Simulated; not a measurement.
## SbSI (Pna2_1): converging the G0W0 gap

Wanted: a G0W0 gap for SbSI (Pna2_1) that is converged in bands and cutoff, or an estimate of the limit.

Calculated with an electronic-structure code; G0W0 on LDA, plane waves, PAW.

This is a report of a sequence of runs, with most program output left out.

### 1. The starting structure

It takes space group Pna2_1 (No. 33, orthorhombic). The conventional cell has a = 9.151 Å, b = 10.703 Å, c = 4.143 Å, α = 90.00°, β = 90.00°, γ = 90.00°. Nearest to Sb lie 3 S at 2.49 to 2.78 Å and 2 I at 3.07 to 3.18 Å. S has 3 Sb at 2.49 to 2.78 Å nearest. Nearest to I lie 2 Sb at 3.07 to 3.18 Å. Farther neighbours and most contacts between anions are not listed.

The cell and positions are those that the Materials Project relaxed with its own functionals (PBE, PBE+U or r2SCAN), kept fixed. Spin-orbit coupling is left out unless a step names it. The default PAW set here is soft_2. Its files were made with PBE.

### 2. 151 empty bands, screening to 30 eV

Now the one-shot GW correction: screening in the RPA, then the self-energy of the levels asked for.

Input file input.yaml:

```yaml
crystal:
  lattice:
    - [9.150549, 0.0, 0.0]
    - [0.0, 10.702902, 0.0]
    - [0.0, 0.0, 4.14322]
  atoms:
    - { symbol: Sb, position: [0.604376, 0.377816, 0.281016] }
    - { symbol: Sb, position: [0.395624, 0.622184, 0.781016] }
    - { symbol: Sb, position: [0.895624, 0.877816, 0.781016] }
    - { symbol: Sb, position: [0.104376, 0.122184, 0.281016] }
    - { symbol: S, position: [0.350023, 0.459803, 0.267326] }
    - { symbol: S, position: [0.649977, 0.540197, 0.767326] }
    - { symbol: S, position: [0.149977, 0.959803, 0.767326] }
    - { symbol: S, position: [0.850023, 0.040197, 0.267326] }
    - { symbol: I, position: [0.009848, 0.68223, 0.260958] }
    - { symbol: I, position: [0.990152, 0.31777, 0.760958] }
    - { symbol: I, position: [0.490152, 0.18223, 0.760958] }
    - { symbol: I, position: [0.509848, 0.81777, 0.260958] }
kpoints:
  mp_grid: { grid: [2, 2, 4] }
hamiltonian:
  xc: lda
scf:
  occupations: { method: fixed }
gw:
  n_empty_bands: 151
  ecut_chi: 30
  qp_bands: [v4, c4]
  qp_kpoints: band_edges
  screening: { model: contour_deformation }
```

Launch:

```bash
$ dft run input.yaml --threads 24 --pin off --max-ram 82944MiB --backend cuda --events-out ev --progress --plain --runs-dir out --devices 1 --max-vram 78GiB
```

Wall time 6.2 s (1 × NVIDIA GB200 (shared by 2 runs) with 24 threads of Arm Neoverse V2, shared host); peak memory 1.9 GiB.

This step gave:

```yaml
bands_summed: 227
rpa_eps_infinity_on_this_mesh_eigenvalues: 5.209, 8.224, 12.76
plane_waves_in_the_screening_matrix: 147
q_points_in_the_mesh: 16
g0w0_gap_on_the_mesh: 2.363 eV
k_of_the_valence_top: 0, 0, 0.25
k_of_the_conduction_bottom: -0.5, -0.5, 0
starting_gap_on_the_mesh: 1.633 eV
z_at_the_valence_top: 0.7444
z_at_the_conduction_bottom: 0.7732
least_direct_g0w0_gap_on_the_computed_points: 2.446 eV
```

The gap on the mesh goes from 1.63 eV to 2.36 eV, a correction of +0.73 eV, though a band edge has moved to another state.

### 3. 428 empty bands, screening to 60 eV

Bands and screening cutoff are moved together, since each hides the error of the other.

input.yaml, as its differences from that of step 2:

```diff
@@ -25,4 +25,4 @@
 gw:
-  n_empty_bands: 151
-  ecut_chi: 30
+  n_empty_bands: 428
+  ecut_chi: 60
   qp_bands: [v4, c4]
```

The job ended after 12 s (1 × NVIDIA GB200 (shared by 2 runs) with 24 threads; peak memory 2.9 GiB; 39 s of CPU time).

This step gave:

| Quantity | Value |
| --- | --- |
| bands summed | 504 |
| RPA ε∞ on this mesh (eigenvalues) | 5.169, 8.100, 12.37 |
| plane waves in the screening matrix | 443 |
| q-points in the mesh | 16 |
| G0W0 gap on the mesh | 2.405 eV |
| k of the valence top | 0, 0, 0.25 |
| k of the conduction bottom | -0.5, -0.5, 0 |
| starting gap on the mesh | 1.633 eV |
| Z at the valence top | 0.7370 |
| Z at the conduction bottom | 0.7674 |
| least direct G0W0 gap on the computed points | 2.475 eV |

Against the run with 2×2×4 mesh, 151 empty bands, screening to 30 eV, the gap moves by +0.04 eV.

### 4. 921 empty bands, screening to 100 eV

input.yaml, as its differences from that of step 3:

```diff
@@ -25,4 +25,4 @@
 gw:
-  n_empty_bands: 428
-  ecut_chi: 60
+  n_empty_bands: 921
+  ecut_chi: 100.0
   qp_bands: [v4, c4]
```

Wall time 47 s (1 × NVIDIA GB200 (shared by 2 runs) with 24 threads); peak memory 4.8 GiB; 2.1 min of CPU time.

Numbers from this step:

```yaml
bands_summed: 997
rpa_eps_infinity_on_this_mesh_eigenvalues: 5.161, 8.072, 12.29
plane_waves_in_the_screening_matrix: 929
g0w0_gap_on_the_mesh: 2.459 eV
k_of_the_valence_top: 0, 0, 0.25
k_of_the_conduction_bottom: -0.5, -0.5, 0
starting_gap_on_the_mesh: 1.633 eV
least_direct_g0w0_gap_on_the_computed_points: 2.514 eV
```

Against the run with 2×2×4 mesh, 428 empty bands, screening to 60 eV, the gap moves by +0.05 eV.

### 5. Changing the k mesh: 2×2×2 mesh, 428 empty bands, screening to 60 eV

A second mesh at equal bands and cutoff isolates the sampling error. Bands and cutoff differ from the step before, so it is read against an earlier run that matches them.

input.yaml, as its differences from that of step 4:

```diff
@@ -19,3 +19,3 @@
 kpoints:
-  mp_grid: { grid: [2, 2, 4] }
+  mp_grid: { grid: [2, 2, 2] }
 hamiltonian:
@@ -25,4 +25,4 @@
 gw:
-  n_empty_bands: 921
-  ecut_chi: 100.0
+  n_empty_bands: 428
+  ecut_chi: 60
   qp_bands: [v4, c4]
```

Run time: 5.5 s. Hardware: 1 × NVIDIA GB200 (shared by 2 runs) with 24 threads; peak memory 2.3 GiB; 17 s of CPU time.

Numbers from this step:

```yaml
bands_summed: 504
rpa_eps_infinity_on_this_mesh_eigenvalues: 5.297, 8.815, 14.34
plane_waves_in_the_screening_matrix: 443
g0w0_gap_on_the_mesh: 2.403 eV
k_of_the_valence_top: -0.5, 0, 0
k_of_the_conduction_bottom: -0.5, -0.5, 0
starting_gap_on_the_mesh: 1.621 eV
least_direct_g0w0_gap_on_the_computed_points: 2.433 eV
```

Against the run with 2×2×4 mesh, 428 empty bands, screening to 60 eV, the gap moves by −0.001 eV. A band edge is found at another k point on this mesh.

### 6. Changing the frequency model: 2×2×4 mesh, 428 empty bands, screening to 60 eV, plasmon pole

A plasmon pole stands in for the full frequency dependence of the screening; this run shows what that costs in accuracy.

input.yaml, as its differences from that of step 5:

```diff
@@ -19,3 +19,3 @@
 kpoints:
-  mp_grid: { grid: [2, 2, 2] }
+  mp_grid: { grid: [2, 2, 4] }
 hamiltonian:
@@ -29,2 +29,2 @@
   qp_kpoints: band_edges
-  screening: { model: contour_deformation }
+  screening: { model: godby_needs }
```

Elapsed: 13 s, on 1 × NVIDIA GB200 (shared by 2 runs) with 24 threads; peak memory 2.9 GiB.

This step gave:

* bands summed: 504
* plasmon-pole fit frequency: 22.73 eV
* RPA ε∞ on this mesh (eigenvalues): 5.169, 8.100, 12.37
* plane waves in the screening matrix: 443
* G0W0 gap on the mesh: 2.405 eV
* k of the valence top: 0, 0, 0.25
* k of the conduction bottom: -0.5, -0.5, 0
* starting gap on the mesh: 1.633 eV
* least direct G0W0 gap on the computed points: 2.490 eV

Against the run with 2×2×4 mesh, 428 empty bands, screening to 60 eV, the gap moves by +0.0001 eV.

### 7. Changing the files: 2×2×4 mesh, 428 empty bands, screening to 60 eV, hard PAW files

Other atomic data (hard PAW) test the pseudisation: the cutoff goes from 420 to 520 eV and the valence electrons from 152 to 176, which opens shells that were frozen.

input.yaml, as its differences from that of step 6:

```diff
@@ -22,2 +22,3 @@
   xc: lda
+  pseudopotentials: { kind: paw, source: dft }
 scf:
@@ -29,2 +30,2 @@
   qp_kpoints: band_edges
-  screening: { model: godby_needs }
+  screening: { model: contour_deformation }
```

Elapsed: 20 s, on 1 × NVIDIA GB200 (shared by 2 runs) with 24 threads; peak memory 3.4 GiB; 60 s of CPU time.

This step gave:

```yaml
bands_summed: 516
rpa_eps_infinity_on_this_mesh_eigenvalues: 5.170, 8.105, 12.38
plane_waves_in_the_screening_matrix: 443
g0w0_gap_on_the_mesh: 2.404 eV
k_of_the_valence_top: 0, 0, 0.25
k_of_the_conduction_bottom: -0.5, -0.5, 0
starting_gap_on_the_mesh: 1.632 eV
least_direct_g0w0_gap_on_the_computed_points: 2.476 eV
```

Against the run with 2×2×4 mesh, 428 empty bands, screening to 60 eV, the gap moves by −0.0002 eV.

### 8. Side by side

Times are wall times on 1 × NVIDIA GB200 (shared by 2 runs) with 24 threads of Arm Neoverse V2, shared host, good to a factor of about two.

| mesh | files | frequency | bands summed | cutoff (eV) | start (eV) | G0W0 (eV) | time | host memory (GiB) |
| --- | --- | --- | --- | --- | --- | --- | --- | --- |
| 2×2×4 | default PAW | contour deformation | 227 | 30 | 1.633 | 2.363 | 6.2 s | 1.9 |
| 2×2×4 | default PAW | contour deformation | 504 | 60 | 1.633 | 2.405 | 12 s | 2.9 |
| 2×2×4 | default PAW | contour deformation | 997 | 100 | 1.633 | 2.459 | 47 s | 4.8 |
| 2×2×2 | default PAW | contour deformation | 504 | 60 | 1.621 | 2.403 | 5.5 s | 2.3 |
| 2×2×4 | default PAW | plasmon pole | 504 | 60 | 1.633 | 2.405 | 13 s | 2.9 |
| 2×2×4 | hard PAW | contour deformation | 516 | 60 | 1.632 | 2.404 | 20 s | 3.4 |

The parts of the quasiparticle energy at the two band edges (eV; QP = start + Σx + Σc − Vxc):

| run | edge | start | Σx | Σc | Vxc | Z | QP |
| --- | --- | --- | --- | --- | --- | --- | --- |
| 227 bands | valence top | 4.71 | -16.99 | 2.05 | -15.32 | 0.74 | 5.09 |
| 227 bands | conduction bottom | 6.39 | -9.28 | -2.88 | -13.22 | 0.77 | 7.45 |
| 504 bands | valence top | 4.71 | -16.99 | 1.68 | -15.32 | 0.74 | 4.71 |
| 504 bands | conduction bottom | 6.39 | -9.28 | -3.22 | -13.22 | 0.77 | 7.12 |
| 997 bands | valence top | 4.71 | -16.99 | 1.39 | -15.32 | 0.73 | 4.42 |
| 997 bands | conduction bottom | 6.39 | -9.28 | -3.45 | -13.22 | 0.77 | 6.88 |

 Where G0W0 reorders the edges (227 bands, 504 bands and 997 bands), the two states listed lie further apart at the start than the starting gap.

### 9. What came out

| Property | Result |
| --- | --- |
| 227 bands, 30 eV | 2.363 eV |
| 504 bands, 60 eV | 2.405 eV |
| 997 bands, 100 eV | 2.459 eV |
| estimated limit in bands and cutoff | 2.51 eV |
| mesh and start | 2×2×4, LDA |

**Reading.** A line in one over the bands through the two highest rungs gives 2.51 eV, +0.06 eV from the top rung; the pair below gives 2.44 eV, so the estimate is still climbing. The rungs stand 0.15 eV (227 bands), 0.11 eV (504 bands) and 0.06 eV (997 bands) from it. From 227 to 997 bands the gap moves by +0.10 eV while the time grows 7.5-fold. Σc changes by −0.66 eV at the valence top and −0.57 eV at the conduction bottom, so the levels themselves move more than the gap between them. On the 2×2×2 mesh in place of 2×2×4 the gap differs by −0.001 eV, of which −0.01 eV is already in the start. The plasmon-pole model gives +0.0001 eV against contour deformation, 0 % of the correction, and saved no time in this program. Hard PAW files move the gap by −0.0002 eV at equal bands and cutoff, −0.0004 eV of it in the start. The 2×2×4 mesh misses a band edge: over a band path and its finer mesh (run apart) the LDA gap is 1.54 eV, so the G0W0 gap over the zone may lie about 0.09 eV below its value on the mesh. The 2×2×4 mesh is coarse for this cell (its supercell is 17 Å along the shortest edge). The RPA ε∞ on it, from the LDA start, is 5.16, 8.07 and 12.29; such meshes misread the long-range screening, most where the gap is narrow. The many-body steps are scalar-relativistic: spin-orbit coupling is not in them.

[Paths, hosts, dates, memory and timing lines, banners, echoed tables and standing remarks are left out of the program output.]

[Logs are printed without paths, hosts, clocks, repeated set-up lines and the standing remarks that a program may print on its own settings, such as how far it seeks lower states.]

[Runs of the session that timed out or met a known fault of the program may be left out.]

[Cells called generated may have been cut or substituted from an entry of the Crystallography Open Database or the Materials Project.]

[Hosts, paths, dates, database ids (printed as entryN), source tags and the programs' standing remarks are cut or masked in the printed files.]
